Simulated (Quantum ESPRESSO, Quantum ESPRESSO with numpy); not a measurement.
# Calculated records

```
! title: Carriers in ZrO2 (Cubic zirconia)
! method: DFT PBE, scalar-relativistic, plane waves, PseudoDojo norm-conserving pseudopotentials
! program: Quantum ESPRESSO 7.5 and Quantum ESPRESSO with numpy post-processing
! settings of one run: cutoff 84 Ry, 8×8×8 k-mesh, fixed occupations, 21 bands
! cost: 6 runs, 29 s in all on 8 MPI ranks of Intel Xeon 6975P-C (Granite Rapids), shared host (the runs of this entry)
! notes: The database entry behind the starting cell differs from later determinations by our own check (about 0.5 % short). Semilocal functionals usually give gaps that are too small, and light masses that are too light along with them. Spin–orbit coupling is left out, which can shift and split bands of the heavier elements.
! gap: 3.399 eV, indirect
! valence-band maximum: X
! conduction-band minimum: Γ
! hole masses (mₑ): 0.278, 3.14, 3.14
! hole valleys: 3
! Seebeck coefficient at 300 K, n-type 1e19 cm⁻³ (x, y, z): -361, -361, -361 µV/K
! Seebeck coefficient at 300 K, p-type 1e19 cm⁻³ (x, y, z): 445, 445, 445 µV/K
CELL_PARAMETERS angstrom
0.00000 2.53500 2.53500
2.53500 0.00000 2.53500
2.53500 2.53500 0.00000
ATOMIC_POSITIONS crystal
Zr 0.00000 0.00000 0.00000
O 0.25000 0.25000 0.25000
O 0.75000 0.75000 0.75000
```

[Launcher and loader lines and one remark on files are left out of these logs.]

[Logs are printed without paths, hosts, clocks, repeated set-up lines and the standing remarks that a program may print on its own settings, such as how far it seeks lower states.]

[Hosts, paths, dates, database ids (printed as entryN), source tags and the programs' standing remarks are cut or masked in the printed files.]
